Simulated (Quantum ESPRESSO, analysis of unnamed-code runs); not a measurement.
# MgO (Fm-3m):H_O (+1), one setting at a time (Quantum ESPRESSO)

Aim: to see which settings move the highest mode of the displaced atoms of H_O in MgO (Fm-3m) at charge +1, by how much and at what price.

Plane-wave DFT in Quantum ESPRESSO 7.5 at the zone centre of each supercell, on GBRV ultrasoft potentials unless a row says otherwise, each set-up with its own host cell. After a relaxation a few atoms at the defect (those nearest to its light atom or its centre) are displaced by ±0.015 Å, the others held, and the harmonic modes are solved from the forces. Times come from shared hosts of several kinds and count the displaced-atom runs alone. These are calculated values, not measurements.

In the base set-up the atom that carries the highest mode (H) ends with Mg at 2.20, Mg at 2.20, Mg at 2.20, Mg at 2.20, Mg at 2.20 and Mg at 2.20 Å as nearest neighbours. The structures are local minima reached from one kind of start; other sites or distortions can lie lower, and none is compared here.

### 1. Size of the cell

Images of the defect overlap, and the zone centre samples the host's bands coarsely; both fade as cells grow, though unevenly, since the sampling depends on the cell's shape. All at PBEsol, 45 Ry.

```tsv
host atoms (repeat)	highest modes (cm⁻¹)	highest lies on	atoms displaced	wall time × threads	note
32 (7.3 Å)	952 (3), 443, 398 (3)	H27, share 1.00	7	12 min × 4	
54 (8.9 Å)	953 (2), 951, 443	H28, share 1.00	7	35 min × 4
```

Between 32 and 54 atoms the highest mode of the displaced atoms moves by 1 cm⁻¹; two cells can't show whether it has settled.

### 2. Plane-wave cutoff

Host cell and all else are run anew at each cutoff; differences of energies settle sooner than total energies. 54 host atoms, PBEsol.

```tsv
cutoff (Ry), host volume an atom (Å³)	highest modes (cm⁻¹)	highest lies on	atoms displaced	wall time × threads	note
25 (7.77)	1217 (2), 1216, 520	H28, share 1.00	7	7.5 min × 4	unlike the base (H has Mg 2.04, Mg 2.04, Mg 2.04, Mg 2.04, Mg 2.04, Mg 2.04 Å)
31 (8.87)	1024 (2), 1022, 468	H28, share 1.00	7	10 min × 4	
38 (9.35)	955 (2), 953, 444	H28, share 1.00	7	16 min × 4	
45 (9.36)	953 (2), 951, 443	H28, share 1.00	7	35 min × 4	
58 (9.36)	953 (2), 950, 443	H28, share 1.00	7	33 min × 4
```

Against the cutoff it is within about 10 cm⁻¹ of the last value from 38 Ry on. The lowest cutoff compared, 31 Ry, is off by 72 cm⁻¹. Its host cell is 5 % smaller than at the highest, so the spread mixes the basis error with a changed crystal.

### 3. Functional

Each functional has its own host cell and relaxed structures. 54 host atoms.

```tsv
functional	highest modes (cm⁻¹)	highest lies on	atoms displaced	wall time × threads	note
PBE	930 (2), 928, 433	H28, share 0.99	7	20 min × 4	
PBEsol	953 (2), 951, 443	H28, share 1.00	7	35 min × 4	
LDA	981 (2), 979, 457	H28, share 1.00	7	17 min × 4
```

The functionals span 52 cm⁻¹, from PBE (930) to LDA (981).

### 4. What came out

```yaml
spread_over_the_cutoffs_unmarked_rows: 72 cm⁻¹
spread_over_these_functionals_unmarked_rows: 52 cm⁻¹
```

In words: Among the unmarked rows shown, the highest mode of the displaced atoms spans, largest first: the cutoff (72 cm⁻¹), the local or semilocal functional (52 cm⁻¹) and the cell (size and shape) (1 cm⁻¹). Each range rests on a few rows, one of which can set it, so near ranges are not ranked by this. With the marked rows counted, the ranges are: plane-wave cutoff 265 cm⁻¹; the order can then change. Harmonic modes with the far atoms held; a number in brackets behind a mode counts modes that lie together (within 0.3 cm⁻¹, 1.3 in Quantum ESPRESSO). The modes aren't set against the host's spectrum here; a mode inside it is discrete only because the far atoms are held. Rows marked as unlike the base differ from it in neighbours, bond lengths or modes: another site, or the same one much changed. They are left out of the comparisons, so the ranges can understate what a setting does, and which structure lies lower wasn't compared.

Measured cost of this study's runs, whether or not they are used above (Quantum ESPRESSO's pw.x), on shared hosts:

| run | level | formula | atoms | charge | k-mesh | cutoff | hardware | runs | wall time |
| --- | --- | --- | --- | --- | --- | --- | --- | --- | --- |
| cell relaxation | LDA | MgO | 2 | 0 | 8×8×8 | 612.3 eV | 4 MPI ranks of Arm Neoverse V1 | 1 | 5.5 s |
| relaxation of atoms | LDA | Mg27HO26 | 54 | +1 | – | 612.3 eV | 4 MPI ranks of Arm Neoverse V1 | 1 | 3.4 min |
| SCF | LDA | Mg27HO26 | 54 | +1 | – | 612.3 eV | 4 MPI ranks of Arm Neoverse V1 | 42 | 20 to 26 s each |
| cell relaxation | PBEsol | MgO | 2 | 0 | 8×8×8 | 612.3 eV | 4 MPI ranks of Intel Xeon Platinum 8175M at 2.50GHz (Skylake/Cascade Lake) | 1 | 13 s |
| relaxation of atoms | PBEsol | Mg27HO26 | 54 | +1 | – | 612.3 eV | 4 MPI ranks of Intel Xeon Platinum 8175M at 2.50GHz (Skylake/Cascade Lake) | 1 | 7.9 min |
| SCF | PBEsol | Mg27HO26 | 54 | +1 | – | 612.3 eV | 4 MPI ranks of Intel Xeon Platinum 8175M at 2.50GHz (Skylake/Cascade Lake) | 42 | 42 to 55 s each |
| cell relaxation | PBEsol | MgO | 2 | 0 | 8×8×8 | 789.1 eV | 4 MPI ranks of Intel Xeon 6975P-C (Granite Rapids) | 1 | 11 s |
| relaxation of atoms | PBEsol | Mg27HO26 | 54 | +1 | – | 789.1 eV | 4 MPI ranks of Intel Xeon 6975P-C (Granite Rapids) | 1 | 6.7 min |
| SCF | PBEsol | Mg27HO26 | 54 | +1 | – | 789.1 eV | 4 MPI ranks of Intel Xeon 6975P-C (Granite Rapids) | 42 | 38 to 51 s each |
| cell relaxation | PBEsol | MgO | 2 | 0 | 8×8×8 | 517 eV | 4 MPI ranks of Intel Xeon Platinum 8259CL at 2.50GHz (Skylake/Cascade Lake) | 1 | 6.8 s |
| relaxation of atoms | PBEsol | Mg27HO26 | 54 | +1 | – | 517 eV | 4 MPI ranks of Intel Xeon Platinum 8259CL at 2.50GHz (Skylake/Cascade Lake) | 1 | 3.1 min |
| SCF | PBEsol | Mg27HO26 | 54 | +1 | – | 517 eV | 4 MPI ranks of Intel Xeon Platinum 8259CL at 2.50GHz (Skylake/Cascade Lake) | 42 | 19 to 23 s each |
| cell relaxation | PBEsol | MgO | 2 | 0 | 8×8×8 | 340.1 eV to 421.8 eV | 4 MPI ranks of Arm Neoverse V1 | 2 | 4 s each |
| relaxation of atoms | PBEsol | Mg27HO26 | 54 | +1 | – | 340.1 eV to 421.8 eV | 4 MPI ranks of Arm Neoverse V1 | 2 | 73 s to 1.9 min each |
| SCF | PBEsol | Mg27HO26 | 54 | +1 | – | 340.1 eV to 421.8 eV | 4 MPI ranks of Arm Neoverse V1 | 84 | 8.9 to 15 s each |
| cell relaxation | PBEsol | MgO | 2 | 0 | 8×8×8 | 612.3 eV | 4 MPI ranks of Arm Neoverse N1 | 1 | 9.4 s |
| relaxation of atoms | PBEsol | Mg16HO15 | 32 | +1 | – | 612.3 eV | 4 MPI ranks of Arm Neoverse N1 | 1 | 2.2 min |
| SCF | PBEsol | Mg16HO15 | 32 | +1 | – | 612.3 eV | 4 MPI ranks of Arm Neoverse N1 | 42 | 13 to 19 s each |
| cell relaxation | PBE | MgO | 2 | 0 | 8×8×8 | 612.3 eV | 4 MPI ranks of Arm Neoverse V1 | 1 | 7.2 s |
| relaxation of atoms | PBE | Mg27HO26 | 54 | +1 | – | 612.3 eV | 4 MPI ranks of Arm Neoverse V1 | 1 | 4.6 min |
| SCF | PBE | Mg27HO26 | 54 | +1 | – | 612.3 eV | 4 MPI ranks of Arm Neoverse V1 | 42 | 24 to 30 s each |

[Logs are printed without paths, hosts, clocks, repeated set-up lines and the standing remarks that a program may print on its own settings, such as how far it seeks lower states.]

[Hosts, paths, dates, database ids (printed as entryN), source tags and the programs' standing remarks are cut or masked in the printed files.]
